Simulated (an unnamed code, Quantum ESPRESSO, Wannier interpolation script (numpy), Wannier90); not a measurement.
# GaFe3: anomalous Hall and Nernst conductivities from Wannier functions, part 2 of 2

Aim: the intrinsic anomalous Hall and Nernst conductivities of GaFe3, and how far they are converged.

Quantum ESPRESSO and Wannier90; PBE, plane waves, spinors with spin–orbit coupling; Wannier interpolation.

So far. Step 2 (Self-consistent run): The run ends ferromagnetic, in the typed pattern.

## (9) Sums over the zone

The Berry curvature peaks sharply where spin–orbit coupling splits states near the Fermi energy, so the sum is repeated on finer meshes, and a temperature smooths the occupation step.

A script takes Wannier90's subspace and gauge as they are, with no iterations of its own, and reads the exact spin matrices. Pairs of states closer than 0.02 eV are damped in the spin and orbital sums (the key broadening serves the optics alone). Meshes are rounded to multiples of the Wannier mesh, and the results are averaged over the point group, which imposes its zeros and equalities. The key l_leaves_out drops the listed p shells from the orbital operator. Vectors are given as (σ_yz, σ_zx, σ_xy). The axis is that of the majority spin, which the programs print as a positive magnetization (up less down electrons); the magnetic moment of electrons points against their spin, so papers that count along it give the other sign.

The input, berry.in:

```
seed = w
model = wannier90
reduce_mesh = true
fermi_energy = 17.68163
temperature = 300
threads = 8
electrons = 27
moments = -0.000 0.000 -0.079  0.000 0.000 2.481  0.000 -0.000 2.199  0.000 -0.000 2.199
meshes = 28 28 28  64 64 64  96 96 96
outer_window = 7.12 61.48
frozen_window = 7.12 20.68
l_leaves_out = 4 7 10  # p shells of the metals
broadening = 0.2
plane = -0.0 -0.5 -0.5  0 1 0  0 0 1
plane_points = 61
node_window = 0.2
node_mesh = 10
```

Launch:

```console
$ python berry.py berry.in
```

It took 4.2 min on 8 threads of Arm Neoverse V1, shared host; peak memory 0.94 GiB; 27 min of CPU time.

Counting electrons on the dense mesh moves the Fermi energy by -35 meV from the typed one; the mesh and smearing of the self-consistent run and the miss of the model all enter. All sums of the script use the moved value.

The model follows the run's bands within 1.5 eV of the Fermi energy to 11 meV r.m.s. and 149 meV at worst, inside the 50 and 400 meV that were set as limits.

On the meshes from coarse to fine the Hall conductivity along the spin axis at 300 K reads -1130, -1116 and -1148 S/cm. The last step changes it by about 3 %, so at the Fermi energy the sum has settled for this model.

On the meshes from coarse to fine the spin Hall component z:xy at 300 K reads -422, -424 and -423 (hbar/e) S/cm. The last step changes it by under 1 %, so at the Fermi energy the sum has settled for this model.

T = 300 K, mesh [96, 96, 96]. Anomalous Hall conductivity, xy against shift of the Fermi energy, zero at the neutral filling:

shift of the Fermi energy (eV), anomalous Hall conductivity, xy (S/cm) and a bar from the least value:
```
    -1.50       -412 ##############
    -1.40        -86 ##################
    -1.30       -230 ################
    -1.20       -285 ###############
    -1.10       -192 ################
    -1.00       -123 #################
    -0.90       -314 ###############
    -0.80       -730 ##########
    -0.65      -1561 
    -0.55       -684 ###########
    -0.45       -604 ############
    -0.35       -818 #########
    -0.25       -526 ############
    -0.15       -233 ################
    -0.05       -922 ########
     0.00      -1148 #####
     0.05      -1071 ######
     0.15       -557 ############
     0.25       -386 ##############
     0.35       -386 ##############
     0.45       -132 #################
     0.55        -53 ##################
     0.65        -39 ##################
     0.80        -43 ##################
     0.90        -33 ##################
     1.00        -57 ##################
     1.10        -84 ##################
     1.20         -8 ###################
     1.30        307 ######################
     1.40        655 ###########################
     1.50        934 ##############################
```

T = 300 K, mesh [96, 96, 96]. Table of spin Hall conductivity, z:xy by shift of the Fermi energy, zero at the neutral filling:

shift of the Fermi energy (eV), spin Hall conductivity, z:xy ((hbar/e) S/cm) and a bar from the least value:
```
    -1.50        -40 #############
    -1.40        -97 ###########
    -1.35       -220 #######
    -1.25        -61 #############
    -1.20        -35 #############
    -1.10        -34 #############
    -1.00         94 ##################
    -0.95        199 ######################
    -0.85        215 ######################
    -0.75        160 ####################
    -0.70        379 ############################
    -0.60        442 ##############################
    -0.55        213 ######################
    -0.45        -60 #############
    -0.35       -213 #######
    -0.30       -206 ########
    -0.20       -156 #########
    -0.10       -213 #######
    -0.05       -326 ###
     0.00       -423 
     0.05       -382 #
     0.10       -247 ######
     0.20        -74 ############
     0.30        -47 #############
     0.35        -54 #############
     0.45        -29 ##############
     0.55         32 ################
     0.60         53 #################
     0.70         78 #################
     0.75         80 #################
     0.85         55 #################
     0.95         36 ################
     1.00         27 ################
     1.10          7 ###############
     1.20        -65 ############
     1.25       -147 ##########
     1.35       -203 ########
     1.40        -43 #############
     1.50         93 ##################
```

The orbital current is built from atom-centred L of d and f shells and p of p-block atoms; its size, and at times its sign, hang on that choice and on the model.

T = 300 K, mesh [96, 96, 96]. The orbital Hall conductivity, z:xy by shift of the Fermi energy, zero at the neutral filling:

shift of the Fermi energy (eV), orbital Hall conductivity, z:xy ((hbar/e) S/cm) and a bar from the least value:
```
    -1.50       2858 #######################
    -1.40       2793 ######################
    -1.35       2723 #####################
    -1.25       3068 ##########################
    -1.20       3235 #############################
    -1.10       3291 ##############################
    -1.00       2976 #########################
    -0.95       2670 ####################
    -0.85       2301 ##############
    -0.75       2144 ###########
    -0.70       2105 ###########
    -0.60       1913 #######
    -0.55       1827 ######
    -0.45       1790 #####
    -0.35       1778 #####
    -0.30       1778 #####
    -0.20       1830 ######
    -0.10       1770 #####
    -0.05       1756 #####
     0.00       1750 #####
     0.05       1715 ####
     0.10       1683 ####
     0.20       1655 ###
     0.30       1649 ###
     0.35       1655 ###
     0.45       1625 ###
     0.55       1574 ##
     0.60       1554 #
     0.70       1534 #
     0.75       1531 #
     0.85       1531 #
     0.95       1548 #
     1.00       1559 ##
     1.10       1577 ##
     1.20       1568 ##
     1.25       1560 ##
     1.35       1577 ##
     1.40       1576 ##
     1.50       1466
```

Sign(Ω) log10(1 + |Ω|/Å²), Ω along z of the filled states over k along [0.0, 1.0, 0.0] and k along [0.0, 0.0, 1.0].

Ten even steps from '_' (-0.41) to '@' (1.95), each cell a mean:
```
........::..::::::--==**%%**====**####--::::::::............
......::::::::::--==**%%%%##====++**%%@@**++--::::__::......
....::--::::::::--==++++++==::::::::------==++====::__::::..
..::::::::::::::--------....::::::::::::::::::::::::==......
::::::::::::::::----::::::::::::::::::::::::::::::::==::::::
::::::::::::::--::::::::::::..::::::::::::::::::::::++++::::
::------------::::::..::::........::::::::::::::::::::@@::::
--++++==----::::::..::::::::::::::::::::::::::::::::::@@==--
**##%%++==::::..::::::::::::::::::::::::::::::::::::::%%%%**
##@@##++__::::::::::::::::::::::::::::::::::::::::::::==****
==++==::::::::::....::::::::::::::::::::....::::::::::--++==
==++--::::::::::....::::::::::::::::::::....::::::::::==++==
****==::::::::::::::::::::::::::::::::::::::::::::__++##@@##
**%%%%::::::::::::::::::::::::::::::::::::::..::::==++%%##**
--==@@::::::::::::::::::::::::::::::::::..::::::----==++++--
::::@@::::::::::::::::::::........::::..::::::------------::
::::++++::::::::::::::::::::::..::::::::::::--::::::::::::::
::::::==::::::::::::::::::::::::::::::::----::::::::::::::::
......==::::::::::::::::::::::::....--------::::::::::::::..
..::::__::====++==------::::::::==++++++==--::::::::--::....
......::__::::--++**@@%%**++====##%%%%**==--::::::::::......
............::::::::--####**====**%%**==--::::::..::........
```
Columns: k along [0.0, 1.0, 0.0] from -0.5 to 0.5; rows upwards: k along [0.0, 0.0, 1.0] from -0.5 to 0.5.

Touching points found near the Fermi energy:

| k1 | k2 | k3 | lower band of the model | E - EF (eV) | Chern number (0: line or unresolved) |
| --- | --- | --- | --- | --- | --- |
| 0.3185 | 0.0113 | 0.3298 | 26 | 0.099 | 0 |
| 0.0113 | 0.3184 | 0.3298 | 26 | 0.099 | 0 |
| 0.3133 | 0.2995 | -0.3872 | 27 | -0.118 | 0 |
| 0.4091 | 0.409 | 0 | 27 | 0 | 0 |
| 0.002 | 0.4131 | 0.4151 | 29 | -0.007 | 0 |
| 0.4131 | 0.002 | 0.4151 | 29 | -0.007 | 0 |
| 0.1211 | 0.4049 | -0.474 | 26 | -0.161 | 0 |
| 0.4049 | 0.1211 | -0.474 | 26 | -0.161 | 0 |
| 0.3408 | 0.1183 | -0.2225 | 27 | -0.044 | 0 |
| 0.1183 | 0.3408 | -0.2225 | 27 | -0.044 | 0 |
| 0.0489 | 0.4827 | -0.4684 | 29 | -0.056 | 0 |
| 0.4827 | 0.0489 | -0.4684 | 29 | -0.056 | 0 |
| -0.3757 | 0.1422 | -0.4023 | 28 | -0.161 | 0 |
| 0.1422 | -0.3757 | -0.4023 | 28 | -0.161 | 0 |
| 0.4369 | -0.1585 | 0 | 27 | -0.039 | 0 |
| -0.1585 | 0.4369 | 0 | 27 | -0.039 | 0 |
| -0.0689 | 0.4047 | 0.3628 | 29 | -0.03 | 0 |
| 0.4047 | -0.0689 | 0.3628 | 29 | -0.03 | 0 |
| 0.4317 | 0.4317 | 0.0344 | 29 | -0.008 | 0 |
| 0.4008 | -0.0671 | 0.3337 | 26 | -0.079 | 0 |
| -0.0671 | 0.4008 | 0.3337 | 26 | -0.079 | 0 |
| -0.2371 | -0.4407 | 0 | 27 | -0.015 | 0 |
| -0.4407 | -0.2371 | 0 | 27 | -0.015 | 0 |
| -0.3888 | 0.1014 | -0.2874 | 29 | 0.194 | 0 |
| 0.1014 | -0.3888 | -0.2874 | 29 | 0.194 | 0 |
| 0.4136 | 0.0766 | 0.4902 | 29 | -0.017 | 0 |
| 0.0766 | 0.4136 | 0.4902 | 29 | -0.017 | 0 |
| -0.2881 | -0.2881 | 0.4115 | 26 | -0.135 | 0 |
| 0.4132 | 0.0117 | 0.4249 | 29 | -0.008 | 0 |
| 0.0117 | 0.4132 | 0.4249 | 29 | -0.008 | 0 |
| 0.346 | 0.4427 | -0.0967 | 29 | -0.092 | 0 |
| 0.4427 | 0.346 | -0.0967 | 29 | -0.092 | 0 |
| 0.2371 | 0.2371 | -0.2035 | 27 | -0.015 | 0 |
| 0.3205 | 0.2929 | -0.3866 | 27 | -0.121 | 0 |
| -0.1052 | 0.4303 | 0.325 | 27 | -0.165 | 0 |
| 0.4303 | -0.1052 | 0.325 | 27 | -0.165 | 0 |
| -0.3915 | 0.0219 | -0.4135 | 29 | -0.012 | 0 |
| 0.0219 | -0.3915 | -0.4135 | 29 | -0.012 | 0 |
| 0.1585 | -0.4369 | 0 | 27 | -0.039 | 0 |
| -0.4369 | 0.1585 | 0 | 27 | -0.039 | 0 |

Lorentzian half width 0.2 eV; sound only where both levels lie in the frozen window. Interband conductivity against photon energy:

| photon energy (eV) | Re xx = Re yy (S/cm) | Re zz (S/cm) | Re xy (S/cm) | Im xy (S/cm) |
| --- | --- | --- | --- | --- |
| 0.0000 | 2858 | 2865 | -438 | 0 |
| 0.2500 | 2599 | 2633 | -300 | -118 |
| 0.5000 | 2577 | 2606 | -261 | -70 |
| 0.7500 | 2818 | 2837 | -315 | -77 |
| 1.0000 | 3598 | 3606 | -318 | -158 |
| 1.2500 | 4901 | 4906 | -321 | -204 |
| 1.5000 | 6247 | 6237 | -283 | -376 |
| 1.7500 | 6336 | 6340 | -62 | -372 |
| 2.0000 | 5934 | 5942 | -26 | -280 |
| 2.2500 | 6070 | 6065 | -3 | -261 |
| 2.5000 | 5907 | 5895 | 20 | -238 |
| 2.7500 | 5810 | 5802 | 44 | -223 |
| 3.0000 | 5389 | 5386 | 74 | -200 |
| 3.2500 | 4929 | 4930 | 97 | -167 |
| 3.5000 | 4332 | 4334 | 101 | -123 |
| 3.7500 | 4056 | 4058 | 79 | -103 |
| 4.0000 | 4170 | 4172 | 77 | -105 |
| 4.2500 | 4091 | 4094 | 86 | -99 |
| 4.5000 | 3998 | 4000 | 99 | -89 |
| 4.7500 | 4099 | 4102 | 115 | -65 |
| 5.0000 | 4286 | 4289 | 111 | -33 |
| 5.2500 | 4549 | 4551 | 97 | -8 |
| 5.5000 | 4492 | 4491 | 76 | 3 |
| 5.7500 | 4042 | 4042 | 62 | 10 |
| 6.0000 | 3662 | 3664 | 43 | 14 |

## (10) Spin Hall conductivity by postw90

postw90 gives one component by its own formula, as a check of size and sign.

The input, w.win:

```
(the same file with)
berry = true
berry_task = shc
shc_method = qiao
berry_kmesh = 20 20 20
shc_alpha = 1
shc_beta = 2
shc_gamma = 3
kubo_adpt_smr = false
kubo_smr_fixed_en_width = 0.05
fermi_energy_min = 16.6816
fermi_energy_max = 18.6816
fermi_energy_step = 0.1
```

Launch:

```console
$ OMP_NUM_THREADS=1 mpirun -n 8 postw90.x w > shc.out
```

T = 0 K, mesh [20, 20, 20]. Table of spin Hall conductivity, z:xy by shift of the Fermi energy, zero at the Fermi energy typed for the model:

| shift of the Fermi energy (eV) | spin Hall conductivity, z:xy ((hbar/e) S/cm) |
| --- | --- |
| -1.000 | 124 |
| -0.900 | 175 |
| -0.800 | 22.1 |
| -0.700 | 494 |
| -0.600 | 149 |
| -0.500 | -38.3 |
| -0.400 | -163 |
| -0.300 | -149 |
| -0.200 | -81.1 |
| -0.100 | -201 |
| 0.000 | -437 |
| 0.100 | -150 |
| 0.200 | -87.2 |
| 0.300 | -70.9 |
| 0.400 | -22.3 |
| 0.500 | 2.9 |
| 0.600 | 42.7 |
| 0.700 | 69.7 |
| 0.800 | 29.3 |
| 0.900 | 16.5 |
| 1.000 | 16.1 |

The scan is centred on the Fermi energy typed for the model. At zero temperature and on this coarse mesh it is a rough check: at zero shift it gives -437, and the dense sum at 300 K gave -423 for this component, at a Fermi energy moved by -35 meV. The two also damp close pairs of states differently (0.05 and 0.02 eV), which matters where spin–orbit splittings are that small.

## (11) By hand

The volume an atom is 12.09 Å³, and its cube root, d = 2.30 Å, serves as a length scale. One conductance quantum over that length gives (e²/h)/d = 3.874×10⁻⁵ S / 2.30×10⁻⁸ cm = 1684 S/cm. The computed -1148 S/cm is -0.68 of that. For a sample with a resistivity of 50 μΩ cm (σ = 2×10⁴ S/cm, a value assumed for the example) the Hall angle would be -1148/20000 = -5.7 %.

## (12) Summary of results

| Item | Value |
| --- | --- |
| state | ferromagnetic |
| anomalous Hall conductivity at 300 K (yz, zx, xy) | 0, 0, -1148 S/cm |
| anomalous Nernst conductivity at 300 K | 0, 0, 1.1 A/(m K), in doubt |
| spin Hall conductivity z:xy (spin:current,field) at 300 K | -423 (hbar/e) S/cm |
| Wannier functions | 62, miss along the path 11 meV r.m.s. near the Fermi energy |

At 300 K the intrinsic Hall conductivity along the spin axis is -1148 S/cm. The spin Hall conductivity z:xy is -423 (hbar/e) S/cm, a sizeable value. In doubt: the Nernst value (not converged in the mesh). A shift of the Fermi energy by ±0.1 eV moves the largest component between -1148 and -546 S/cm, so doping, disorder or another functional can change it much. The curvature is concentrated in small spots (up to 1235 Å² on the map), which is why the sums need dense meshes. In the results only the spin Hall component with the spin along the moments is given; where spin–orbit splittings are small, it also hangs on the damping of close pairs (0.02 eV here). Only the intrinsic part is computed; wherever there are carriers, scattering adds side-jump and skew parts of either sign. The typed magnetic state was kept.

Computed beside measured (sizes) at 200 K:

| run | computed (A/(m K)) | measured | ratio |
| --- | --- | --- | --- |
| PBE | 0.81 | 5.2 | 0.16 |

How well it matches: The last run gives 0.16 of the measured value, a clear miss. The computed Nernst values are in doubt, as told above, and sizes hide their signs. Measured values hold side-jump and skew-scattering parts, disorder and temperature, and differ between samples; the intrinsic part is sensitive to where the functional puts states near the Fermi energy.

[Logs and program files are shortened in this print: banners, set-up blocks, solver, clock and traceback lines can be left out without a mark of their own.]

[Logs are printed without paths, hosts, clocks, repeated set-up lines and the standing remarks that a program may print on its own settings, such as how far it seeks lower states.]

[Hosts, paths, dates, database ids (printed as entryN), source tags and the programs' standing remarks are cut or masked in the printed files.]

[Where a cell is said to come from a database of computed structures, the database is the Materials Project.]

[Lattice constants of own cells that a recipe calls measured were typed without a cited source.]

[This study's Quantum ESPRESSO runs used version 7.5.]
